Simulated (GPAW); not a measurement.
# BP (P6_3mc): changed settings of a GW run in GPAW

What do changed inputs do to GW on BP (P6_3mc)?

Calculated with GPAW 26.7.0; LDA and many-body steps on it, plane waves.

## Step 1: The starting structure

Symmetry: P6_3mc, No. 186, hexagonal system. Conventional cell: a = 3.188 Å, b = 3.188 Å, c = 5.290 Å, α = 90.00°, β = 90.00°, γ = 120.00°. Nearest to B lie 4 P at 1.96 to 1.98 Å. Nearest to P lie 4 B at 1.96 to 1.98 Å. Farther neighbours are not listed.

Structure file:

```cif
data_structure
_symmetry_space_group_name_H-M 'P6_3mc'
_symmetry_Int_Tables_number 186
_cell_length_a 3.1883
_cell_length_b 3.1883
_cell_length_c 5.2901
_cell_angle_alpha 90.000
_cell_angle_beta 90.000
_cell_angle_gamma 120.000
_cell_volume 46.57
loop_
_atom_site_label
_atom_site_type_symbol
_atom_site_symmetry_multiplicity
_atom_site_Wyckoff_symbol
_atom_site_fract_x
_atom_site_fract_y
_atom_site_fract_z
_atom_site_occupancy
B1 B 2 b 0.66667 0.33333 0.50041 1
P1 P 2 b 0.66667 0.33333 0.87459 1
```

The cell and positions are those that the Materials Project relaxed with its own functionals (PBE, PBE+U or r2SCAN), kept fixed. This is not the form that BP usually takes at ambient conditions.

## Step 2: Base

This step: GPAW 26.7.0; G0W0 on LDA, plane waves, PAW.

G0W0 replaces the xc potential by the self-energy, built once from these orbitals. Only a window of levels is corrected, while the sums run over the empty bands that the input names.

The input, run.py:

```python
import json
import numpy as np
from gpaw.mpi import world
from gpaw.response.g0w0 import G0W0

gw = G0W0('full.gpw',
    filename='gw',
    kpts=[0, 4],
    bands=(6, 10),
    ecut=60,
    nbands=49,
    integrate_gamma='WS',
    ppa=True)
gw.calculate()
res = {mode: {k: v for k, v in r.items() if k != 'sigma_eskwn'}
       for mode, r in gw.all_results.items()}

if world.rank == 0:
    with open('result.json', 'w') as f:
        json.dump(res, f, default=lambda x: x.tolist())
```

On the command line:

```sh
mpirun -n 4 gpaw python run.py
```

Numbers of over 12 decimals in the logs are rounded to 6 here.

The log of the run:

```text
Using integrator: PointIntegrator
FrequencyGridDescriptor(from 0.000+0.000j to 0.000+27.211j eV, 2 points)
Nonperiodic BCs:  [False False False]
Using integrator: PointIntegrator
FrequencyGridDescriptor(from 0.000+0.000j to 0.000+27.211j eV, 2 points)
Nonperiodic BCs:  [False False False]
  ___  _ _ _
 |   || | | |
 | | || | | |
 |__ ||_____|
 |___|

BZ k-points: Symmetries present (total): 6

  [... matrices ...]
18 k-points: 3 x 3 x 2 Monkhorst-Pack grid + [0.000000,0.000000,1/4]
6 k-points in the irreducible part of the Brillouin zone
       k-points in crystal coordinates                weights
   0:     0.00000000    0.00000000    0.00000000          1/18
   1:     0.00000000    0.00000000    0.50000000          1/18
   2:     0.33333333    0.00000000    0.00000000          6/18
   3:     0.33333333    0.00000000    0.50000000          6/18
   4:     0.33333333    0.33333333    0.00000000          2/18
   5:     0.33333333    0.33333333    0.50000000          2/18

Distributing spins, k-points and bands (1 x 2 x 4) over 4 processes
Number of blocks: 1

Quasi particle states:
k-points (IBZ indices): [0, 4]
Band range: (6, 10)
  [... matrices ...]
Computational parameters:
Plane wave cut-off: 60 eV
Number of bands: 49
Coulomb cutoff: None
Broadening: 0.1 eV

fxc modes: GW
Kernel: RPA
Using Godby-Needs plasmon-pole approximation:
  Fitting energy: i*E0, E0 = 1.000 Hartree
Summing all q:

Calculating screened Coulomb potential
No Coulomb truncation
FrequencyGridDescriptor(from 0.000+0.000j to 0.000+27.211j eV, 2 points)
Removing empty qpoint cache files...

Calculating chi0 body with:
    Ground state adapter containing:
    Number of spins: 1
    Number of kpoints: 18
    Number of irreducible kpoints: 6
    Number of completely occupied states: 8
    Number of partially occupied states: 8
    Occupied states memory: 1.46484375 M / cpu

    Linear response parametrization:
    q_c: [0.0, 0.0, 0.0]
    Number of frequency points: 2
    Planewave cutoff: 60.0
    Number of bands: 49
    Number of planewaves: 43
    Broadening (eta): 1e-06
    comm.size: 4
    kncomm.size: 4
    blockcomm.size: 1

    Memory estimate of potentially large arrays:
        chi0_wGG: 0.056427 M / cpu
Integrating chi0 body.

Symmetries of q_c:
    Direct symmetries (Uq -> q): 6
    Indirect symmetries (TUq -> q): 6
In total 12 allowed symmetries.

  [... matrices ...]
6 groups of equivalent kpoints. 66.666667% reduction.

Integral kind: response function
Integrating chi0 head and wings.

Symmetries of q_c:
    Direct symmetries (Uq -> q): 6
    Indirect symmetries (TUq -> q): 6
In total 12 allowed symmetries.

  [... matrices ...]
6 groups of equivalent kpoints. 66.666667% reduction.

Integral kind: response function wings

Calculating chi0 body with:
    Ground state adapter containing:
    Number of spins: 1
    Number of kpoints: 18
    Number of irreducible kpoints: 6
    Number of completely occupied states: 8
    Number of partially occupied states: 8
    Occupied states memory: 1.46484375 M / cpu

[... the further q-points ...]

Results:
f:      Occupation numbers
eps:     KS-eigenvalues [eV]
vxc:     KS vxc [eV]
exx:     Exact exchange [eV]
sigma:   Self-energies [eV]
dsigma:  Self-energy derivatives
Z:       Renormalization factors
qp:      QP-energies [eV]

k-point 0 (0): (0.000, 0.000, 0.000)                GW
band       f     eps     vxc     exx   sigma  dsigma       Z      qp
                                                                   GW
   6   1.000   8.347 -15.239 -17.002   2.155  -0.246   0.802   8.661
   7   1.000   8.347 -15.239 -17.002   2.155  -0.246   0.802   8.661
   8   0.000  11.067 -13.593  -8.347  -3.943  -0.242   0.805  12.116
   9   0.000  11.067 -13.593  -8.347  -3.942  -0.242   0.805  12.116

k-point 1 (4): (0.333, 0.333, 0.000)                GW
band       f     eps     vxc     exx   sigma  dsigma       Z      qp
                                                                   GW
   6   1.000   3.319 -13.604 -16.834   3.164  -0.281   0.781   3.268
   7   1.000   3.529 -13.596 -16.787   3.095  -0.277   0.783   3.454
   8   0.000   9.256 -10.922  -6.324  -3.734  -0.221   0.819   9.965
   9   0.000  15.620 -14.294  -7.270  -5.254  -0.278   0.783  17.005
```

Run time: 6.1 s. Hardware: 4 MPI ranks of Arm Neoverse V1, shared host; peak memory 0.96 GiB; 24 s of CPU time.

Numbers from this step:

* G0W0 gap on the points computed: 1.304 eV
* least direct G0W0 gap on the computed points: 3.455 eV
* Z at the valence top: 0.8023
* Z at the conduction bottom: 0.8192
* starting gap on the mesh: 0.9095 eV
* k of the valence top: 0, 0, 0
* k of the conduction bottom: 0.3333, 0.3333, 0

The gap on the mesh goes from 0.91 eV to 1.30 eV, a correction of +0.39 eV.

## Step 3: Fit frequency of the plasmon pole

run.py, as its differences from that of step 2:

```diff
@@ -9,6 +9,7 @@
     bands=(6, 10),
-    ecut=60,
-    nbands=49,
+    ecut=80,
+    nbands=75,
     integrate_gamma='WS',
-    ppa=True)
+    ppa=True,
+    E0=10.0)
 gw.calculate()
```

On the command line:

```sh
mpirun -n 4 gpaw python run.py
```

The log of the run:

```text
Using integrator: PointIntegrator
FrequencyGridDescriptor(from 0.000+0.000j to 0.000+10.000j eV, 2 points)
Nonperiodic BCs:  [False False False]
Using integrator: PointIntegrator
FrequencyGridDescriptor(from 0.000+0.000j to 0.000+10.000j eV, 2 points)
Nonperiodic BCs:  [False False False]
  ___  _ _ _
 |   || | | |
 | | || | | |
 |__ ||_____|
 |___|

BZ k-points: Symmetries present (total): 6

  [... matrices ...]
18 k-points: 3 x 3 x 2 Monkhorst-Pack grid + [0.000000,0.000000,1/4]
6 k-points in the irreducible part of the Brillouin zone
       k-points in crystal coordinates                weights
   0:     0.00000000    0.00000000    0.00000000          1/18
   1:     0.00000000    0.00000000    0.50000000          1/18
   2:     0.33333333    0.00000000    0.00000000          6/18
   3:     0.33333333    0.00000000    0.50000000          6/18
   4:     0.33333333    0.33333333    0.00000000          2/18
   5:     0.33333333    0.33333333    0.50000000          2/18

Distributing spins, k-points and bands (1 x 2 x 4) over 4 processes
Number of blocks: 1

Quasi particle states:
k-points (IBZ indices): [0, 4]
Band range: (6, 10)
  [... matrices ...]
Computational parameters:
Plane wave cut-off: 80 eV
Number of bands: 75
Coulomb cutoff: None
Broadening: 0.1 eV

fxc modes: GW
Kernel: RPA
Using Godby-Needs plasmon-pole approximation:
  Fitting energy: i*E0, E0 = 0.367 Hartree
Summing all q:

Calculating screened Coulomb potential
No Coulomb truncation
FrequencyGridDescriptor(from 0.000+0.000j to 0.000+10.000j eV, 2 points)
Removing empty qpoint cache files...

Calculating chi0 body with:
    Ground state adapter containing:
    Number of spins: 1
    Number of kpoints: 18
    Number of irreducible kpoints: 6
    Number of completely occupied states: 8
[...]
q_c: [0.0, 0.0, 0.0]
    Number of frequency points: 2
    Planewave cutoff: 80.0
    Number of bands: 75
    Number of planewaves: 73
    Broadening (eta): 1e-06
    comm.size: 4
    kncomm.size: 4
    blockcomm.size: 1

    Memory estimate of potentially large arrays:
        chi0_wGG: 0.162628 M / cpu
Integrating chi0 body.

Symmetries of q_c:
    Direct symmetries (Uq -> q): 6
    Indirect symmetries (TUq -> q): 6
In total 12 allowed symmetries.

  [... matrices ...]
6 groups of equivalent kpoints. 66.666667% reduction.

Integral kind: response function
Integrating chi0 head and wings.

Symmetries of q_c:
    Direct symmetries (Uq -> q): 6
    Indirect symmetries (TUq -> q): 6
In total 12 allowed symmetries.

  [... matrices ...]
6 groups of equivalent kpoints. 66.666667% reduction.

Integral kind: response function wings

Calculating chi0 body with:
    Ground state adapter containing:
    Number of spins: 1
    Number of kpoints: 18
    Number of irreducible kpoints: 6
    Number of completely occupied states: 8
    Number of partially occupied states: 8
    Occupied states memory: 1.46484375 M / cpu

[... the further q-points ...]

Results:
f:      Occupation numbers
eps:     KS-eigenvalues [eV]
vxc:     KS vxc [eV]
exx:     Exact exchange [eV]
sigma:   Self-energies [eV]
dsigma:  Self-energy derivatives
Z:       Renormalization factors
qp:      QP-energies [eV]

k-point 0 (0): (0.000, 0.000, 0.000)                GW
band       f     eps     vxc     exx   sigma  dsigma       Z      qp
                                                                   GW
   6   1.000   8.347 -15.239 -17.002   1.938  -0.271   0.787   8.484
   7   1.000   8.347 -15.239 -17.002   1.938  -0.271   0.787   8.485
   8   0.000  11.067 -13.593  -8.347  -4.104  -0.263   0.792  11.971
[...]
k-point 1 (4): (0.333, 0.333, 0.000)                GW
band       f     eps     vxc     exx   sigma  dsigma       Z      qp
                                                                   GW
[...]
8   0.000   9.256 -10.922  -6.324  -3.803  -0.240   0.806   9.897
   9   0.000  15.620 -14.294  -7.270  -5.570  -0.332   0.751  16.711
```

The job ended after 6.9 s (4 MPI ranks; peak memory 0.95 GiB).

This step gave:

| Item | Value |
| --- | --- |
| G0W0 gap on the points computed | 1.413 eV |
| least direct G0W0 gap on the computed points | 3.486 eV |
| Z at the valence top | 0.7868 |
| Z at the conduction bottom | 0.8064 |
| starting gap on the mesh | 0.9095 eV |
| k of the valence top | 0, 0, 0 |
| k of the conduction bottom | 0.3333, 0.3333, 0 |

Against G0W0 in GPAW (3×3×2 mesh, 49 bands, screening to 60 eV, Godby-Needs plasmon pole), the gap moves by +0.109 eV.

## Step 4: Unknown treatment of q = 0

run.py, as its differences from that of step 3:

```diff
@@ -11,5 +11,4 @@
     nbands=75,
-    integrate_gamma='WS',
-    ppa=True,
-    E0=10.0)
+    integrate_gamma='analytic',
+    ppa=True)
 gw.calculate()
```

On the command line:

```sh
mpirun -n 4 gpaw python run.py
```

The log of the run:

```text

--- the script ended with ---
KeyError: 'analytic'
```

Wall time 12 s (4 MPI ranks); peak memory 0.48 GiB.

The run stopped with an error after 12 s.

The fault put into this input: unknown treatment of q = 0.

## Step 5: The runs together

Times are wall times on 4 MPI ranks of Arm Neoverse V1, shared host, good to a factor of about two.

| run | mesh | bands | screening cutoff (eV) | DFT gap (eV) | gap on the mesh (eV) | direct (eV) | time |
| --- | --- | --- | --- | --- | --- | --- | --- |
| base | 3×3×2 | 49 | 60 | 0.910 | 1.304 | 3.455 | 6.1 s |
| fit frequency of the plasmon pole | 3×3×2 | 75 | 80 | 0.910 | 1.413 | 3.486 | 6.9 s |

## Step 6: What came out

| Item | Value |
| --- | --- |
| base | 1.304 eV |
| fit frequency of the plasmon pole | 1.413 eV |
| known limits | not at the basis limit; coarse k mesh |

What this shows: Fit frequency of the plasmon pole: +0.109 eV against base (keys changed: ecut_chi, nbands and E0; the shift is their joint effect). Bands and cutoff are finite, so the gap is not at the basis limit. The miss can reach some tenths of an eV and take either sign; the mesh is an error of its own. These stock PAW sets were not made for GW. In the G0W0 runs levels were corrected at 2 k points alone, so a gap called «on the mesh» is the least over those, and an edge elsewhere would be missed. The 3×3×2 mesh is coarse for this cell, which bears on the long-range parts of exchange and screening.

[Paths, hosts, dates, memory and timing lines, banners, echoed tables and standing remarks are left out of the program output.]

[Logs are printed without paths, hosts, clocks, repeated set-up lines and the standing remarks that a program may print on its own settings, such as how far it seeks lower states.]

[Runs of the session that timed out or met a known fault of the program may be left out.]

[Hosts, paths, dates, database ids (printed as entryN), source tags and the programs' standing remarks are cut or masked in the printed files.]
